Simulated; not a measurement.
**MgB2C2 (Pnnm): V_B, q = +1**

One charge state (+1) of a vacancy in MgB2C2 (Pnnm), run in a cell of 80 host atoms with 1 B taken out.

Main program and level: unnamed code; plane-wave PAW DFT, PBEsol; relaxation and single points of a defect supercell at fixed charge in a uniform background.

**1. The starting structure**

The cell holds 79 atoms: 16 Mg, 31 B and 32 C. Cell: a = 8.529 Å, b = 8.529 Å, c = 11.064 Å, α = 90.0°, β = 90.0°, γ = 65.6°. It derives from MgB2C2 (space group Pnnm). Nearest the centre at fractional (0.423, 0.807, 0.500): C58 at 1.57 Å, C34 at 1.59 Å, C53 at 1.59 Å, Mg44 at 2.42 Å, Mg22 at 2.44 Å, Mg42 at 2.44 Å, B48 at 2.71 Å, B28 at 2.71 Å. The cell carries charge +1.

As a file:

```xyz
79
Lattice="4.6170 7.1710 0.0000 -4.6170 7.1710 0.0000 0.0000 0.0000 11.0636" Properties=species:S:1:pos:R:3 pbc="T T T"
Mg   -2.3085    3.5855    1.3829
Mg    2.3085    3.5855    1.3829
Mg    0.0000    0.0000    0.0000
Mg    0.0000    7.1710    0.0000
B    -0.5350    5.2320    1.3829
B    -0.5350   12.4030    1.3829
B     0.5350    1.9390    1.3829
B     0.5350    9.1100    1.3829
B    -1.7735    8.8175    0.0000
B     2.8435    8.8175    0.0000
B    -2.8435    5.5245    0.0000
B     1.7735    5.5245    0.0000
C    -0.9958    1.5835    1.3829
C    -0.9958    8.7545    1.3829
C     0.9958    5.5875    1.3829
C     0.9958   12.7585    1.3829
C    -1.3128    5.1690    0.0000
C     3.3043    5.1690    0.0000
C    -3.3043    9.1730    0.0000
C     1.3128    9.1730    0.0000
Mg   -2.3085    3.5855    4.1488
Mg    2.3085    3.5855    4.1488
Mg    0.0000    0.0000    2.7659
Mg    0.0000    7.1710    2.7659
B    -0.5350    5.2320    4.1488
B    -0.5350   12.4030    4.1488
B     0.5350    1.9390    4.1488
B     0.5350    9.1100    4.1488
B    -1.7735    8.8175    2.7659
B     2.8435    8.8175    2.7659
B    -2.8435    5.5245    2.7659
B     1.7735    5.5245    2.7659
C    -0.9958    1.5835    4.1488
C    -0.9958    8.7545    4.1488
C     0.9958    5.5875    4.1488
C     0.9958   12.7585    4.1488
C    -1.3128    5.1690    2.7659
C     3.3043    5.1690    2.7659
C    -3.3043    9.1730    2.7659
C     1.3128    9.1730    2.7659
Mg   -2.3085    3.5855    6.9147
Mg    2.3085    3.5855    6.9147
Mg    0.0000    0.0000    5.5318
Mg    0.0000    7.1710    5.5318
B    -0.5350    5.2320    6.9147
B    -0.5350   12.4030    6.9147
B     0.5350    1.9390    6.9147
B     0.5350    9.1100    6.9147
B     2.8435    8.8175    5.5318
B    -2.8435    5.5245    5.5318
B     1.7735    5.5245    5.5318
C    -0.9958    1.5835    6.9147
C    -0.9958    8.7545    6.9147
C     0.9958    5.5875    6.9147
C     0.9958   12.7585    6.9147
C    -1.3128    5.1690    5.5318
C     3.3043    5.1690    5.5318
C    -3.3043    9.1730    5.5318
C     1.3128    9.1730    5.5318
Mg   -2.3085    3.5855    9.6806
Mg    2.3085    3.5855    9.6806
Mg    0.0000    0.0000    8.2977
Mg    0.0000    7.1710    8.2977
B    -0.5350    5.2320    9.6806
B    -0.5350   12.4030    9.6806
B     0.5350    1.9390    9.6806
B     0.5350    9.1100    9.6806
B    -1.7735    8.8175    8.2977
B     2.8435    8.8175    8.2977
B    -2.8435    5.5245    8.2977
B     1.7735    5.5245    8.2977
C    -0.9958    1.5835    9.6806
C    -0.9958    8.7545    9.6806
C     0.9958    5.5875    9.6806
C     0.9958   12.7585    9.6806
C    -1.3128    5.1690    8.2977
C     3.3043    5.1690    8.2977
C    -3.3043    9.1730    8.2977
C     1.3128    9.1730    8.2977
```

Known beforehand: the electronic dielectric constant, (10.49, 6.47, 9.37), and the static one, (15.98, 10.31, 13.23), computed on the host (DFPT, PBEsol).

The cell's shortest repeat is 8.5 Å.

**2. Geometry, PBEsol**

Each atom starts 0.08 Å or so off its site in a random direction: a symmetric start keeps its symmetry, and would miss off-centre moves and Jahn–Teller distortions. Forces are taken at the zone centre alone. The cell holds 1 electron fewer than the neutral one, with a uniform background that keeps it neutral on the whole.

qp1.relax/input.yaml

```yaml
crystal:
  lattice:
    - [4.61704896, 7.1710112, 0.0]
    - [-4.61704896, 7.1710112, 0.0]
    - [0.0, 0.0, 2.76589616]
  atoms:
    - { symbol: Mg, position: [0.0, 0.5, 0.5] }
    - { symbol: Mg, position: [0.5, 0.0, 0.5] }
    - { symbol: Mg, position: [0.0, 0.0, 0.0] }
    - { symbol: Mg, position: [0.5, 0.5, 0.0] }
    - { symbol: B, position: [0.30686491, 0.42274145, 0.5] }
    - { symbol: B, position: [0.80686491, 0.92274145, 0.5] }
    - { symbol: B, position: [0.19313509, 0.07725855, 0.5] }
    - { symbol: B, position: [0.69313509, 0.57725855, 0.5] }
    - { symbol: B, position: [0.42274145, 0.80686491, 0.0] }
    - { symbol: B, position: [0.92274145, 0.30686491, 0.0] }
    - { symbol: B, position: [0.07725855, 0.69313509, 0.0] }
    - { symbol: B, position: [0.57725855, 0.19313509, 0.0] }
    - { symbol: C, position: [0.00257364, 0.21824658, 0.5] }
    - { symbol: C, position: [0.50257364, 0.71824658, 0.5] }
    - { symbol: C, position: [0.49742636, 0.28175342, 0.5] }
    - { symbol: C, position: [0.99742636, 0.78175342, 0.5] }
    - { symbol: C, position: [0.21824658, 0.50257364, 0.0] }
    - { symbol: C, position: [0.71824658, 0.00257364, 0.0] }
    - { symbol: C, position: [0.28175342, 0.99742636, 0.0] }
    - { symbol: C, position: [0.78175342, 0.49742636, 0.0] }
  supercell: [1, 1, 4]
  defects: [{ vacancy: 48 }]
total_charge: 1
basis:
  ecutwfc: 420
  xc_grid: 2
hamiltonian:
  xc: pbesol
kpoints:
  mp_grid: { grid: [1, 1, 1] }
scf:
  occupations: { method: fixed }
  max_iter: 60
output:
  forces: true
  charged_corrections:
    epsilon: [10.49, 6.47, 9.37]
    static_epsilon: [15.98, 10.31, 13.23]
relax:
  f_tol: 0.02
  max_steps: 80
  random_displacement: { amplitude: 0.08, seed: 3613 }
checkpoint:
  write: "../qp1.relax.run"
  compress: false
  write_wavefunctions: true
  write_every: 100000
```

On the command line:

```
$ dft run input.yaml --threads 4 --pin off --max-ram 6594MiB --backend cpu --events-out ev --progress --plain --runs-dir out
```

Numbers of over 12 decimals in the logs are rounded to 6 here.

Output:

```text
[... repeated set-up lines and file paths are left out, and long positions are rounded to six places ...]
Engine: dft, aarch64-unknown-linux-gnu
Pseudopotentials: kind: paw
Pseudopotential: Mg, paw, valence charge 10, recommended cutoff 420 eV (normal), Mg.paw
Pseudopotential: B, paw, valence charge 3, recommended cutoff 420 eV (normal), B.paw
Pseudopotential: C, paw, valence charge 4, recommended cutoff 420 eV (normal), C.paw
Functional definition: PBEsol
  exchange = pbesol_x
  correlation = pbesol_c
Crystal: 79 atoms, lattice volume = 732.606 Å³
Basis set: ecut = 420 eV, 14317 PW (Γ), exchange–correlation on 120×120×150 points (8 copies of the dense FFT grid, shifted against one another)
Bands: 269, of which v1, the nominal top of the filled ones, is band 190 counted from 1 (189 counted from 0)
Symmetry: 1 space group operations
k-points: 1
Non-local potential: Mg, projectors of the file, l = 0: 3, l = 1: 2, l = 2: 1
Non-local potential: B, projectors of the file, l = 0: 2, l = 1: 2, l = 2: 1
Non-local potential: C, projectors of the file, l = 0: 2, l = 1: 2, l = 2: 1
PAW form: soft (Blöchl's): semilocal exchange-correlation on the pseudo side does not see the compensation charge
PAW frozen core: Mg, regenerated for the run's functional, and the local potential with it (the file was generated under x = pbe(κ = 0.804, μ = 0.219515), c = pbe(β = 0.066725))
PAW frozen core: B, regenerated for the run's functional, and the local potential with it (the file was generated under x = pbe(κ = 0.804, μ = 0.219515), c = pbe(β = 0.066725))
PAW frozen core: C, regenerated for the run's functional, and the local potential with it (the file was generated under x = pbe(κ = 0.804, μ = 0.219515), c = pbe(β = 0.066725))
PAW one-centre angular grid: Mg, 110 points (default); XC on 64 Gauss nodes
PAW one-centre angular grid: B, 110 points (default); XC on 64 Gauss nodes
PAW one-centre angular grid: C, 110 points (default); XC on 64 Gauss nodes
Initial density: superposition of atomic densities (neutral atoms scaled as one to the charged cell's electrons: chi_scale 0, normalization atom), corrected by the library's trained network
Initial wavefunctions: pseudopotential atomic-orbital guess
Functional: x = pbesol(κ = 0.804, μ = 0.123457), c = pbesol(β = 0.046)
SCF iter   1: F=—  HF=-43228.944977 eV  |F-HF|=—  |Δ(HF+E_count)|=         —  Δρ=1.05e-2  dr2=1.40e0  ethr=1.77e-3  ⟨swp⟩=5.0  Hψ=876  notcnv=0  defer=74
preconditioner: auto → Resta (q_TF=auto, 2.446 Å⁻¹)  ε∞=4.2  [insulator: Δε(μ)=0.882 eV  Ē_g=12.172 eV  n_scr=194 (ndim 8)  ℏωp=21.8 eV  f_vac=0.005  ε∞_Penn≈4.2]
SCF iter   2: F=—  HF=-43228.690565 eV  |F-HF|=—  |Δ(HF+E_count)|=   2.54e-1  Δρ=5.63e-3  dr2=3.37e-1  ethr=3.68e-4  ⟨swp⟩=3.0  Hψ=300  notcnv=0  defer=77
SCF iter   3: F=—  HF=-43228.631135 eV  |F-HF|=—  |Δ(HF+E_count)|=   5.94e-2  Δρ=2.97e-3  dr2=1.16e-1  ethr=8.87e-5  ⟨swp⟩=3.0  Hψ=310  notcnv=0  defer=77
SCF iter   4: F=—  HF=-43228.607195 eV  |F-HF|=—  |Δ(HF+E_count)|=   2.39e-2  Δρ=1.04e-3  dr2=1.73e-2  ethr=3.05e-5  ⟨swp⟩=3.0  Hψ=310  notcnv=0  defer=77
SCF iter   5: F=—  HF=-43228.605346 eV  |F-HF|=—  |Δ(HF+E_count)|=   1.85e-3  Δρ=4.86e-4  dr2=2.69e-3  ethr=4.54e-6  ⟨swp⟩=3.0  Hψ=299  notcnv=0  defer=77
SCF iter   6: F=—  HF=-43228.605281 eV  |F-HF|=—  |Δ(HF+E_count)|=   6.52e-5  Δρ=1.55e-4  dr2=1.71e-4  ethr=7.08e-7  ⟨swp⟩=2.0  Hψ=283  notcnv=0  defer=73
SCF iter   7: F=—  HF=-43228.605268 eV  |F-HF|=—  |Δ(HF+E_count)|=   1.32e-5  Δρ=4.50e-5  dr2=1.63e-5  ethr=4.50e-8  ⟨swp⟩=2.0  Hψ=314  notcnv=0  defer=74
SCF iter   8: F=-43228.605267 eV  HF=-43228.605269 eV  |F-HF|=1.44e-6  |Δ(HF+E_count)|=   7.72e-7  Δρ=1.66e-5  dr2=3.15e-6  ethr=2.63e-9  ⟨swp⟩=4.0  Hψ=665  notcnv=0
SCF 1 converged in 8 iterations: F = -43228.605267 eV  dr2 = 3.15e-6
  greatest PAW one-centre occupation: 1.000 electrons in one spin orbital (limit 2), on the Mg atom at site 20 (counted from 0), in its partial waves of l = 0
relax step   1: F+E_penalty+E_count = -43228.60526726 eV  Δ(F+E_penalty+E_count) = +0.000e0 eV  max|allowed force component| = 4.006e0 eV/Å  Δτ_max = 0.0000 Å  (8 SCF iters, dr2 threshold 1.00e-5 eV, accepted)
[... the SCF cycles and remarks between the steps are left out from here to the last step ...]
relax step   2: F+E_penalty+E_count = -43234.01880861 eV  Δ(F+E_penalty+E_count) = -5.414e0 eV  max|allowed force component| = 2.065e0 eV/Å  Δτ_max = 0.1518 Å  (7 SCF iters, dr2 threshold 1.00e-4 eV, accepted)
relax step   3: F+E_penalty+E_count = -43235.55299334 eV  Δ(F+E_penalty+E_count) = -1.534e0 eV  max|allowed force component| = 3.993e-1 eV/Å  Δτ_max = 0.1107 Å  (6 SCF iters, dr2 threshold 1.00e-4 eV, accepted)
relax step   4: F+E_penalty+E_count = -43235.34151223 eV  Δ(F+E_penalty+E_count) = +2.115e-1 eV  max|allowed force component| = 8.034e-1 eV/Å  Δτ_max = 0.2000 Å  (8 SCF iters, dr2 threshold 9.96e-6 eV, rejected (line search))
relax step   5: F+E_penalty+E_count = -43235.64662762 eV  Δ(F+E_penalty+E_count) = -9.363e-2 eV  max|allowed force component| = 9.314e-2 eV/Å  Δτ_max = 0.0772 Å  (10 SCF iters, accepted)
relax step   6: F+E_penalty+E_count = -43235.65225978 eV  Δ(F+E_penalty+E_count) = -5.632e-3 eV  max|allowed force component| = 5.362e-2 eV/Å  Δτ_max = 0.0267 Å  (7 SCF iters, dr2 threshold 5.42e-7 eV, accepted)
relax step   7: F+E_penalty+E_count = -43235.65404509 eV  Δ(F+E_penalty+E_count) = -1.785e-3 eV  max|allowed force component| = 2.372e-2 eV/Å  Δτ_max = 0.0245 Å  (7 SCF iters, accepted)
SCF iter   1: F=—  HF=-43235.654625 eV  |F-HF|=—  |Δ(HF+E_count)|=         —  Δρ=4.38e-4  dr2=1.13e-3  ethr=3.50e-6  ⟨swp⟩=5.0  Hψ=552  notcnv=0  defer=77
SCF iter   2: F=—  HF=-43235.654430 eV  |F-HF|=—  |Δ(HF+E_count)|=   1.95e-4  Δρ=2.28e-4  dr2=2.55e-4  ethr=2.97e-7  ⟨swp⟩=2.0  Hψ=289  notcnv=0  defer=77
SCF iter   3: F=—  HF=-43235.654374 eV  |F-HF|=—  |Δ(HF+E_count)|=   5.59e-5  Δρ=5.00e-5  dr2=4.00e-5  ethr=6.70e-8  ⟨swp⟩=2.0  Hψ=375  notcnv=0  defer=73
SCF iter   4: F=—  HF=-43235.654470 eV  |F-HF|=—  |Δ(HF+E_count)|=   9.62e-5  Δρ=2.24e-5  dr2=7.89e-6  ethr=1.05e-8  ⟨swp⟩=2.0  Hψ=304  notcnv=0  defer=73
SCF iter   5: F=—  HF=-43235.654470 eV  |F-HF|=—  |Δ(HF+E_count)|=   3.96e-7  Δρ=8.13e-6  dr2=6.67e-7  ethr=2.08e-9  ⟨swp⟩=2.0  Hψ=339  notcnv=0  defer=73
SCF iter   6: F=—  HF=-43235.654470 eV  |F-HF|=—  |Δ(HF+E_count)|=   3.61e-8  Δρ=3.32e-6  dr2=1.05e-7  ethr=1.76e-10  ⟨swp⟩=2.0  Hψ=345  notcnv=0  defer=73
SCF iter   7: F=-43235.654470 eV  HF=-43235.654470 eV  |F-HF|=2.39e-9  |Δ(HF+E_count)|=   1.42e-8  Δρ=1.12e-6  dr2=1.24e-8  ethr=2.63e-11  ⟨swp⟩=4.0  Hψ=643  notcnv=0
SCF 8 converged in 7 iterations: F = -43235.654470 eV  dr2 = 1.24e-8
relax step   8: F+E_penalty+E_count = -43235.65446985 eV  Δ(F+E_penalty+E_count) = -4.248e-4 eV  max|allowed force component| = 1.371e-2 eV/Å  Δτ_max = 0.0158 Å  (7 SCF iters, accepted)
NSCF: frozen V_eff on 1 k-points
the band table was solved once a step of the walk had ended and its energy, with any forces and stress, was formed, with the checks that follow a solve (1224 applications of the Hamiltonian). They found nothing against the state; [...]
SCF converged after 7 iterations
Free energy (F): -43235.654470 eV
Harris-Foulkes:  -43235.654470 eV  (|F-HF|=2.39e-9)
Internal energy: -43235.654470 eV  (E = F + TS)
E sigma→0 (E₀):  -43235.654470 eV
Fermi energy:    7.556287 eV
--- Per-component energies (eV) ---
  E_band       = -4925.711066
  E_kinetic    = 5616.268800
  E_local      = -30272.367348  (includes V_loc(G=0)·N_el)
  E_nonlocal   = 2759.441576
  E_hartree    = 10682.916581
  E_xc         = -2989.860202
  E_vxc        = -3692.099717  (∫ρ·V_xc dr)
  E_paw        = -9876.244031  (= ΣΔE_a)
  E_vpaw       = -702.787574  (= ΣTr[D̂ρ^β])
  E_aug_tail   = 0.000140  (compensation charges beyond the density's cutoff)
  E_ewald      = -19157.883036
  E_core_change = 2.073051  (= ΣΔE_core)
  E_smearing   = -0.000000  (= −TS)
  E_closure    = -0.000000  (closes the sum)
  E_deformation_potential = 16.415955  (in the stress; not in F)
  Σ components = -43235.654470   (vs F -43235.654470, Δ=0.00e0)
--- Forces (eV/Å), atoms counted from 1 ---
  atom   1  Mg     0.00337175    -0.00113308    -0.00000598
  atom   2  Mg     0.00218828    -0.00415135     0.00052577
  [... 19 atoms left out ...]
  atom  22  Mg    -0.00597732    -0.00116453     0.00033175
  [... 4 atoms left out ...]
  atom  27  B     -0.00815322    -0.00518378    -0.00397788
  atom  28  B     -0.00187228    -0.00149141     0.00483138
  [... 5 atoms left out ...]
  atom  34  C      0.00477318    -0.00896552     0.00181937
  [... 7 atoms left out ...]
  atom  42  Mg    -0.00462660    -0.00226434    -0.00102526
  [... 1 atom left out ...]
  atom  44  Mg    -0.00573737     0.00865095    -0.00282014
  [... 2 atoms left out ...]
  atom  47  B     -0.00661927    -0.00641352     0.00459820
  atom  48  B      0.00137598     0.00028353    -0.00705559
  [... 4 atoms left out ...]
  atom  53  C     -0.00246529    -0.00356294    -0.00141244
  [... 4 atoms left out ...]
  atom  58  C      0.01370799     0.00390178    -0.00207649
  [... 21 atoms left out ...]
  max |Σ_I F_I| component: 2.47e-5 eV/Å
--- Charged-cell corrections in eV (Makov–Payne, q = +1.000 e, ε = [15.980, 10.310, 13.230]) ---
  F (periodic)     = -43235.654470  (uncorrected; the corrections below are reported, never added to it)
  E_corr1          = +0.170678  (monopole, q²α_M/2ε̄L, of the cell on which ε is isotropic)
  F Makov-Payne    = -43235.483792  (F + E_corr1; no measured alignment; for a localised charge, not one spread in a band: unchecked)
  no potential alignment in this run, which stands beside a crystal: run the host's input off dft write-host-input, and read the two finished runs by dft place-levels (neither reads a slab, a wire or a sheet, whose cell leaves a vacuum)
--- Band table (eV) ---
  k-point 0: bands = ["-66.8782", "-66.8450", "-66.8435", "-66.8410", [... 261 left out ...] "16.9860", "17.2435", "17.2559", "17.3199"]
--- Relaxed structure (8 steps of the walk, 7 accepted, 0 SCFs on fresh bases) ---
  F+E_penalty+E_count = -43235.65446985 eV   max|allowed force component| = 1.371e-2 eV/Å
  atoms:
    - { symbol: Mg, position: [-0.000537, 0.502454, 0.123537] }
    - { symbol: Mg, position: [0.497108, 0.002839, 0.124294] }
    [... 19 atoms left out ...]
    - { symbol: Mg, position: [0.502574, -0.012397, 0.377560] }
    [... 4 atoms left out ...]
    - { symbol: B, position: [0.197726, 0.075957, 0.373182] }
    - { symbol: B, position: [0.695961, 0.579814, 0.376181] }
    [... 5 atoms left out ...]
    - { symbol: C, position: [0.512234, 0.710142, 0.360945] }
    [... 7 atoms left out ...]
    - { symbol: Mg, position: [0.502532, -0.012321, 0.620047] }
    [... 1 atom left out ...]
    - { symbol: Mg, position: [0.470414, 0.538036, 0.498811] }
    [... 2 atoms left out ...]
    - { symbol: B, position: [0.197718, 0.075959, 0.624408] }
    - { symbol: B, position: [0.695948, 0.579797, 0.621402] }
    [... 4 atoms left out ...]
    - { symbol: C, position: [0.512220, 0.710071, 0.636642] }
    [... 4 atoms left out ...]
    - { symbol: C, position: [0.279745, 1.019693, 0.498799] }
    [... 21 atoms left out ...]
```

It took 29 s on 4 threads of Arm Neoverse V2, shared host; peak memory 0.92 GiB.

The steps of the relaxation:

```tsv
step	energy less that of the first step (eV)	largest force component (eV/Å)
1	0.0000	4.0060
2	-5.4135	2.0646
3	-6.9477	0.3993
4	-6.7362	0.8034
5	-7.0414	0.0931
6	-7.0470	0.0536
7	-7.0488	0.0237
8	-7.0492	0.0137
```

Relaxation step 4 was tried and not accepted.

The atoms that moved most (Å, from the sites as typed, ahead of the random displacement, the mean shift of all atoms taken out):

```tsv
atom	dx	dy	dz	length
Mg44	-0.306	0.060	0.000	0.312
C58	-0.106	0.145	0.000	0.179
C53	0.088	0.010	0.142	0.168
C34	0.088	0.010	-0.142	0.168
Mg22	0.075	-0.071	0.042	0.112
Mg42	0.075	-0.071	-0.041	0.111
Mg63	0.071	-0.017	0.009	0.073
Mg24	0.071	-0.017	-0.009	0.073
```

The largest force component ends at 0.0137 eV/Å, within the tolerance of 0.02 eV/Å. The energy fell by 7.05 eV, counted from the randomly displaced start.

The atoms nearest to the centre after the run:

```tsv
atom	distance (Å)
C58	1.718
C53	1.740
C34	1.763
Mg44	2.157
Mg42	2.340
Mg22	2.354
B47	2.683
B48	2.692
B27	2.697
B28	2.706
```

[end of part 1 of 2]

[Logs are printed without paths, hosts, clocks, repeated set-up lines and the standing remarks that a program may print on its own settings, such as how far it seeks lower states.]

[Hosts, paths, dates, database ids (printed as entryN), source tags and the programs' standing remarks are cut or masked in the printed files.]

[A defect's name tells the site on which it was built; relaxed atoms can leave that site.]

[For some hosts the program warned that the k-mesh of the response run may be too coarse for force constants and the static dielectric constant; such warnings are not shown here.]
